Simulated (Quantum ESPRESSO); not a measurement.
# Angle-resolved view of monolayer H-MoS2, part 6 of 7

How far below the vacuum do the levels of monolayer H-MoS2 lie, and where along the normal do they sit?

From the literature, measured:
- Band energy, valence band maximum at K above that at Gamma: 0.16 eV (scanning tunnelling spectroscopy; monolayer grown on HOPG; 77 K; Difference of STS thresholds assigned to K and Gamma; monolayer on graphite). “Determination of band alignment in the single-layer MoS2/WSe2 heterojunction”, 2015, pmc:4518320.
- Spin–orbit splitting, valence band splitting at K: 144 meV (ARPES, EDC fit, hv=31 eV; MBE-grown epitaxial monolayer islands on graphene/Ir(111); 20 K; From a fit to the energy distribution curve at K; supported on graphene/Ir(111)). “Narrow photoluminescence peak of epitaxial MoS2 on graphene/Ir(111)”, 2018, arxiv:1809.01886.
- Band energy, energy difference between valence band at Gamma and VBM at K (VBM higher): 300 meV (nano-ARPES; CVD-grown monolayer transferred onto Au film, annealed in UHV; Gamma states hybridised with Au; band at Gamma hybridized with Au substrate and overlapping Au bulk states; about 100 meV mismatch with freestanding monolayer calculation). “Spectral functions of CVD grown MoS2 monolayers after chemical transfer onto Au surface”, 2020, arxiv:2008.02548.

Quantum ESPRESSO 7.5; DFT, PBEsol, plane waves, ultrasoft GBRV pseudopotentials, scalar-relativistic (the session's first sound run).

So far: The structure; Projected DOS and spectra; Relaxation; Self-consistent run; Planar potential and vacuum level; Bands by layer.

## Step 7: With spin–orbit coupling: self-consistent run

This step: DFT, PBEsol, plane waves, norm-conserving PseudoDojo pseudopotentials, with spin-orbit coupling (Quantum ESPRESSO 7.5).

Spin–orbit coupling splits and shifts levels of heavy atoms, so the bands are solved again with spinors.

Input file scf.in:

```
&control
  calculation = 'scf'
  prefix = 'pes'
  outdir = './tmp'
  pseudo_dir = './pp'
  tprnfor = .true.
/
&system
  ibrav = 0
  nat = 3
  ntyp = 2
  ecutwfc = 80.0
  ecutrho = 320.0
  occupations = 'smearing'
  nbnd = 42
  smearing = 'fd'
  degauss = 0.00147
  noncolin = .true.
  lspinorb = .true.
/
&electrons
  conv_thr = 1.8e-08
  mixing_beta = 0.3
  electron_maxstep = 120
  mixing_mode = 'local-TF'
/
ATOMIC_SPECIES
S 32.0600 S.upf
Mo 95.9500 Mo.upf
CELL_PARAMETERS angstrom
 3.168999940 0.000000000 0.000000000
 -1.584499970 2.744433170 0.000000000
 0.000000000 0.000000000 18.130295470
ATOMIC_POSITIONS crystal
S 0.666666670 0.333333330 0.585192230
Mo 0.333333330 0.666666670 0.500000000
S 0.666666670 0.333333330 0.414807770
K_POINTS automatic
12 12 1 0 0 0
```

Run with:

```console
$ OMP_NUM_THREADS=1 mpirun -n 4 pw.x -nk 4 -in scf.in > scf.out
```

Output:

```text
[banner, memory and clock lines left out]
Program PWSCF v.7.5 starts

          URL

     Message from routine setup:
     using ibrav=0 with symmetry is DISCOURAGED, use correct ibrav instead

     G-vector sticks info

     bravais-lattice index     =            0
     lattice parameter (alat)  =       5.9885  a.u.
     unit-cell volume          =    1064.0851 (a.u.)^3
     number of atoms/cell      =            3
     number of atomic types    =            2
     number of electrons       =        26.00
     number of Kohn-Sham states=           42
     kinetic-energy cutoff     =      80.0000  Ry
     charge density cutoff     =     320.0000  Ry
     scf convergence threshold =      1.8E-08
     mixing beta               =       0.3000
     number of iterations used =            8  local-TF  mixing
     Exchange-correlation= PBESOL
                           (   1   4  10   8   0   0   0)
     Non magnetic calculation with spin-orbit

     celldm(1)=   5.988542  celldm(2)=   0.000000  celldm(3)=   0.000000
     celldm(4)=   0.000000  celldm(5)=   0.000000  celldm(6)=   0.000000

     crystal axes: (cart. coord. in units of alat)
               a(1) = (   1.000000   0.000000   0.000000 )
               a(2) = (  -0.500000   0.866025   0.000000 )
               a(3) = (   0.000000   0.000000   5.721141 )

     reciprocal axes: (cart. coord. in units 2 pi/alat)
               b(1) = (  1.000000  0.577351 -0.000000 )
               b(2) = (  0.000000  1.154701  0.000000 )
               b(3) = (  0.000000 -0.000000  0.174790 )

     PseudoPot. # 1 for S  read from file:
     ./pp/S.upf
     Pseudo is Norm-conserving + core correction, Zval =  6.0
     Generated using ONCVPSP code by D. R. Hamann
     Using radial grid of 1146 points, 10 beta functions with:
                l(1) =   0
                l(2) =   0
                l(3) =   1
                l(4) =   1
                l(5) =   1
                l(6) =   1
                l(7) =   2
                l(8) =   2
                l(9) =   2
               l(10) =   2

     PseudoPot. # 2 for Mo read from file:
     ./pp/Mo.upf
     Pseudo is Norm-conserving + core correction, Zval = 14.0
     Generated using ONCVPSP code by D. R. Hamann
     Using radial grid of 1640 points, 10 beta functions with:
                l(1) =   0
                l(2) =   0
                l(3) =   1
                l(4) =   1
                l(5) =   1
                l(6) =   1
                l(7) =   2
                l(8) =   2
                l(9) =   2
               l(10) =   2

     atomic species   valence    mass     pseudopotential
     S                 6.00    32.06000     S ( 1.00)
     Mo               14.00    95.95000     Mo( 1.00)

     12 Sym. Ops. (no inversion) found

   Cartesian axes

     site n.     atom                  positions (alat units)
         1        S      tau(   1) = (   0.5000000   0.2886750   3.3479673  )
         2        Mo     tau(   2) = (  -0.0000000   0.5773500   2.8605705  )
         3        S      tau(   3) = (   0.5000000   0.2886750   2.3731737  )

     number of k points=    19  Fermi-Dirac smearing, width (Ry)=  0.0015
                       cart. coord. in units 2pi/alat
        k(    1) = (   0.0000000   0.0000000   0.0000000), wk =   0.0069444
        k(    2) = (   0.0000000   0.0962251   0.0000000), wk =   0.0416667
        k(    3) = (   0.0000000   0.1924502   0.0000000), wk =   0.0416667
        k(    4) = (   0.0000000   0.2886753   0.0000000), wk =   0.0416667
        k(    5) = (   0.0000000   0.3849004   0.0000000), wk =   0.0416667
        k(    6) = (   0.0000000   0.4811254   0.0000000), wk =   0.0416667
        k(    7) = (   0.0000000  -0.5773505   0.0000000), wk =   0.0208333
        k(    8) = (   0.0833333   0.1443376   0.0000000), wk =   0.0416667
        k(    9) = (   0.0833333   0.2405627   0.0000000), wk =   0.0833333
        k(   10) = (   0.0833333   0.3367878   0.0000000), wk =   0.0833333
        k(   11) = (   0.0833333   0.4330129   0.0000000), wk =   0.0833333
        k(   12) = (   0.0833333   0.5292380   0.0000000), wk =   0.0833333
        k(   13) = (   0.1666667   0.2886753   0.0000000), wk =   0.0416667
        k(   14) = (   0.1666667   0.3849004   0.0000000), wk =   0.0833333
        k(   15) = (   0.1666667   0.4811254   0.0000000), wk =   0.0833333
        k(   16) = (   0.1666667   0.5773505   0.0000000), wk =   0.0416667
        k(   17) = (   0.2500000   0.4330129   0.0000000), wk =   0.0416667
        k(   18) = (   0.2500000   0.5292380   0.0000000), wk =   0.0833333
        k(   19) = (   0.3333333   0.5773505   0.0000000), wk =   0.0138889

     Dense  grid:   102711 G-vectors     FFT dimensions: (  36,  36, 200)

     Initial potential from superposition of free atoms

     starting charge      25.9986, renormalised to      26.0000

     negative rho (up, down):  2.251E-05 0.000E+00
     Starting wfcs are   36 randomized atomic wfcs +    6 random wfcs

     per-process dynamical memory:   218.9 Mb

     Self-consistent Calculation

     iteration #  1     ecut=    80.00 Ry     beta= 0.30
     Davidson diagonalization with overlap
     ethr =  1.00E-02,  avg # of iterations =  7.1

     total energy              =    -184.84780789 Ry
     estimated scf accuracy    <       0.41228622 Ry

     iteration #  2     ecut=    80.00 Ry     beta= 0.30
     Davidson diagonalization with overlap
     ethr =  1.59E-03,  avg # of iterations =  1.5

     total energy              =    -184.79574336 Ry
     estimated scf accuracy    <       0.16647949 Ry

     iteration #  3     ecut=    80.00 Ry     beta= 0.30
     Davidson diagonalization with overlap
     ethr =  6.40E-04,  avg # of iterations =  4.5

     total energy              =    -184.81939734 Ry
     estimated scf accuracy    <       0.01956246 Ry

     iteration #  4     ecut=    80.00 Ry     beta= 0.30
     Davidson diagonalization with overlap
     ethr =  7.52E-05,  avg # of iterations =  6.1

     total energy              =    -184.81606145 Ry
     estimated scf accuracy    <       0.02183219 Ry

     iteration #  5     ecut=    80.00 Ry     beta= 0.30
     Davidson diagonalization with overlap
     ethr =  7.52E-05,  avg # of iterations =  2.0

     total energy              =    -184.81977109 Ry
     estimated scf accuracy    <       0.00118510 Ry

     iteration #  6     ecut=    80.00 Ry     beta= 0.30
     Davidson diagonalization with overlap
     ethr =  4.56E-06,  avg # of iterations =  6.8

     total energy              =    -184.81949130 Ry
     estimated scf accuracy    <       0.00084234 Ry

     iteration #  7     ecut=    80.00 Ry     beta= 0.30
     Davidson diagonalization with overlap
     ethr =  3.24E-06,  avg # of iterations =  6.6

     total energy              =    -184.81968355 Ry
     estimated scf accuracy    <       0.00025885 Ry

     iteration #  8     ecut=    80.00 Ry     beta= 0.30
     Davidson diagonalization with overlap
     ethr =  9.96E-07,  avg # of iterations =  3.9

     negative rho (up, down):  5.065E-05 0.000E+00

     total energy              =    -184.81941166 Ry
     estimated scf accuracy    <       0.00090488 Ry

     iteration #  9     ecut=    80.00 Ry     beta= 0.30
     Davidson diagonalization with overlap
     ethr =  9.96E-07,  avg # of iterations =  4.2

     negative rho (up, down):  3.539E-04 0.000E+00

     total energy              =    -184.81963393 Ry
     estimated scf accuracy    <       0.00004982 Ry

     iteration # 10     ecut=    80.00 Ry     beta= 0.30
     Davidson diagonalization with overlap
     ethr =  1.92E-07,  avg # of iterations =  5.5

     negative rho (up, down):  3.091E-04 0.000E+00

     total energy              =    -184.81962857 Ry
     estimated scf accuracy    <       0.00004135 Ry

     iteration # 11     ecut=    80.00 Ry     beta= 0.30
     Davidson diagonalization with overlap
     ethr =  1.59E-07,  avg # of iterations =  4.1

     negative rho (up, down):  1.059E-05 0.000E+00

     total energy              =    -184.81963323 Ry
     estimated scf accuracy    <       0.00000376 Ry

     iteration # 12     ecut=    80.00 Ry     beta= 0.30
     Davidson diagonalization with overlap
     ethr =  1.45E-08,  avg # of iterations =  6.9

     negative rho (up, down):  1.383E-05 0.000E+00

     total energy              =    -184.81963431 Ry
     estimated scf accuracy    <       0.00000041 Ry

     iteration # 13     ecut=    80.00 Ry     beta= 0.30
     Davidson diagonalization with overlap
     ethr =  1.58E-09,  avg # of iterations =  4.3

     negative rho (up, down):  7.605E-06 0.000E+00

     total energy              =    -184.81963445 Ry
     estimated scf accuracy    <       0.00000005 Ry

     iteration # 14     ecut=    80.00 Ry     beta= 0.30
     Davidson diagonalization with overlap
     ethr =  1.95E-10,  avg # of iterations =  2.4

     total energy              =    -184.81963449 Ry
     estimated scf accuracy    <       0.00000003 Ry

     iteration # 15     ecut=    80.00 Ry     beta= 0.30
     Davidson diagonalization with overlap
     ethr =  1.07E-10,  avg # of iterations =  3.2

     End of self-consistent calculation

          k = 0.0000 0.0000 0.0000 ( 12967 PWs)   bands (ev):

   -61.1852 -61.1852 -36.9571 -36.9571 -34.5245 -34.5245 -34.3597 -34.3597
   -14.6453 -14.6453 -13.2512 -13.2512  -6.1932  -6.1932  -3.2157  -3.2157
    -3.1517  -3.1517  -2.2114  -2.2114  -2.0711  -2.0711  -1.9866  -1.9866
    -0.4286  -0.4286   2.3045   2.3045   2.3854   2.3854   2.6605   2.6605
     2.6613   2.6613   5.0314   5.0314   5.3295   5.3295   5.7136   5.7136
     6.3104   6.3104

          k = 0.0000 0.0962 0.0000 ( 12929 PWs)   bands (ev):

   -61.1825 -61.1825 -36.9644 -36.9644 -34.5277 -34.5277 -34.3776 -34.3776
   -14.5394 -14.5394 -13.2098 -13.2098  -6.0751  -6.0751  -3.4164  -3.4164
    -3.0708  -3.0708  -2.7642  -2.7642  -2.1956  -2.1956  -1.6300  -1.6300
    -0.4840  -0.4840   2.1989   2.1989   2.3681   2.3681   2.5176   2.5176
     2.5625   2.5625   5.2156   5.2156   5.4649   5.4649   6.1169   6.1169
     6.5153   6.5153

          k = 0.0000 0.1925 0.0000 ( 12897 PWs)   bands (ev):

   -61.1751 -61.1751 -36.9847 -36.9847 -34.5404 -34.5404 -34.4214 -34.4214
   -14.2384 -14.2384 -13.0921 -13.0921  -5.7810  -5.7810  -3.9345  -3.9345
    -3.4376  -3.4376  -2.7620  -2.7620  -2.5861  -2.5861  -1.5134  -1.5134
    -0.7330  -0.7330   1.9083   1.9083   2.1514   2.1514   2.2534   2.2534
     2.9713   2.9713   5.6353   5.6353   5.8582   5.8582   6.7010   6.7010
     7.4318   7.4318

          k = 0.0000 0.2887 0.0000 ( 12885 PWs)   bands (ev):

   -61.1650 -61.1650 -37.0137 -37.0137 -34.5738 -34.5738 -34.4624 -34.4624
[...]
8.1383   8.1384

          k = 0.0000 0.3849 0.0000 ( 12871 PWs)   bands (ev):

[...]
8.0160   8.0160

          k = 0.0000 0.4811 0.0000 ( 12818 PWs)   bands (ev):

[...]
8.3928   8.3928

          k = 0.0000-0.5774 0.0000 ( 12806 PWs)   bands (ev):

[...]
8.5876   8.5876

          k = 0.0833 0.1443 0.0000 ( 12917 PWs)   bands (ev):

[...]
7.1383   7.1426

          k = 0.0833 0.2406 0.0000 ( 12903 PWs)   bands (ev):

[...]
8.2297   8.2341

          k = 0.0833 0.3368 0.0000 ( 12894 PWs)   bands (ev):

[...]
8.0841   8.0911

          k = 0.0833 0.4330 0.0000 ( 12856 PWs)   bands (ev):

[...]
8.3397   8.3468

          k = 0.0833 0.5292 0.0000 ( 12814 PWs)   bands (ev):

[...]
8.6309   8.6337

          k = 0.1667 0.2887 0.0000 ( 12879 PWs)   bands (ev):

[...]
8.5419   8.7433

          k = 0.1667 0.3849 0.0000 ( 12867 PWs)   bands (ev):

[...]
8.5041   8.5043

          k = 0.1667 0.4811 0.0000 ( 12834 PWs)   bands (ev):

[...]
9.0413   9.1584

          k = 0.1667 0.5774 0.0000 ( 12812 PWs)   bands (ev):

[...]
8.9535   9.0077

          k = 0.2500 0.4330 0.0000 ( 12821 PWs)   bands (ev):

[...]
8.9153   8.9398

          k = 0.2500 0.5292 0.0000 ( 12813 PWs)   bands (ev):

[...]
-4.3612  -4.3492  -3.7519  -3.7073  -3.5476  -3.5072  -2.3970  -2.3907
    -0.7661  -0.6396   1.4442   1.4667   2.7318   2.7375   2.8676   2.9860
     4.3480   4.4173   6.5317   6.5884   7.6991   7.7670   8.8384   8.8452
     9.5135   9.5350

          k = 0.3333 0.5774 0.0000 ( 12822 PWs)   bands (ev):

   -61.1395 -61.1395 -37.0995 -37.0732 -34.6869 -34.6328 -34.5681 -34.5510
   -12.4696 -12.4011 -12.3564 -12.3523  -6.0165  -6.0098  -5.1604  -5.1249
    -4.6721  -4.6083  -4.0652  -4.0475  -3.3907  -3.3405  -2.5941  -2.5706
    -0.5750  -0.4277   1.1890   1.1922   2.6321   2.6651   3.1256   3.2658
     4.5013   4.5844   6.6825   6.8065   7.1424   7.1457   9.1156   9.1243
    10.0213  10.0486

     the Fermi energy is     0.1751 ev

!    total energy              =    -184.81963450 Ry
     estimated scf accuracy    <          1.3E-10 Ry
     smearing contrib. (-TS)   =      -0.00000000 Ry
     internal energy E=F+TS    =    -184.81963450 Ry

     The total energy is F=E-TS. E is the sum of the following terms:
     one-electron contribution =    -976.60012309 Ry
     hartree contribution      =     489.10550529 Ry
     xc contribution           =     -33.14612839 Ry
     ewald contribution        =     335.82111170 Ry

     convergence has been achieved in  15 iterations

     Forces acting on atoms (cartesian axes, Ry/au):

     atom    1 type  1   force =    -0.00000000   -0.00000000    0.00379815
     atom    2 type  2   force =     0.00000000    0.00000000    0.00000000
     atom    3 type  1   force =    -0.00000000   -0.00000000   -0.00379815

     Total force =     0.005371     Total SCF correction =     0.000005

     XML data file, charge density, pseudopotentials, collected wavefunctions

                                        0.00s GPU  (     380 calls)
```

The job ended after 68 s (4 MPI ranks of AMD EPYC 9R45, shared host).

Numbers from this step:

```yaml
free_energy: -2514.5992 eV
fermi_energy: 0.1751 eV
gap_on_the_k_mesh: 1.617 eV
```

## Step 8: With spin–orbit coupling: planar potential

pp.x writes the bare plus Hartree potential and average.x takes its planar mean, whose flat part in the vacuum is the vacuum level.

Input file pp.in:

```
&inputpp
  prefix = 'pes'
  outdir = './tmp'
  filplot = 'v.dat'
  plot_num = 11
/
```

Input file average.in:

```
1
v.dat
1.0
400
3
3.779
```

Run with:

```console
$ OMP_NUM_THREADS=1 pp.x -in pp.in > pp.out
$ OMP_NUM_THREADS=1 average.x < average.in > average.out
```

Output:

```text
[banner, memory and clock lines left out]
Program POST-PROC v.7.5 starts

          URL

     ./tmp/pes.save/

     IMPORTANT: XC functional enforced from input :
     Exchange-correlation= PBESOL
                           (   1   4  10   8   0   0   0)
     Any further DFT definition will be discarded
     Please, verify this is what you really want

     G-vector sticks info

     Calling punch_plot, plot_num =  11
     Writing data to file  v.dat
     Message from routine chdens:
     namelist plot not found or invalid, exiting
```

Wall time 2.4 s (1 MPI rank).

This step gave:

```yaml
ionisation_potential_upper_face: 5.943 eV
upper_vacuum_level_less_the_lowest_empty_level_kohn_sham_affinity: 4.326 eV
ionisation_potential_lower_face: 5.943 eV
```

From the valence-band maximum. The planar mean, electrostatic potential by z:

```csv
z (Å),"planar mean, electrostatic potential (eV)"
0.0,5.94
0.5,5.94
1.0,5.94
1.5,5.94
2.0,5.94
2.5,5.94
3.0,5.94
3.5,5.94
4.0,5.94
4.5,5.94
5.0,5.92
5.5,5.86
6.0,5.52
6.5,3.88
7.0,-3.44
7.5,-13.7
8.0,-7.57
8.5,-10.5
9.0,-31.3
9.5,-15.8
10.0,-6.12
10.5,-13.4
11.0,-6.87
11.5,2.83
12.0,5.31
12.5,5.81
13.0,5.91
13.5,5.94
14.0,5.94
14.5,5.94
15.0,5.94
15.5,5.94
16.0,5.94
16.5,5.94
17.0,5.94
17.5,5.94
18.0,5.94
```

[end of part 6 of 7]

[Logs are printed without paths, hosts, clocks, repeated set-up lines and the standing remarks that a program may print on its own settings, such as how far it seeks lower states.]

[Hosts, paths, dates, database ids (printed as entryN), source tags and the programs' standing remarks are cut or masked in the printed files.]

[Maps of the electrostatic potential energy from the unnamed code leave out the sawtooth potential of an applied field or a dipole correction, so their vacuum need not be flat; work functions include it.]
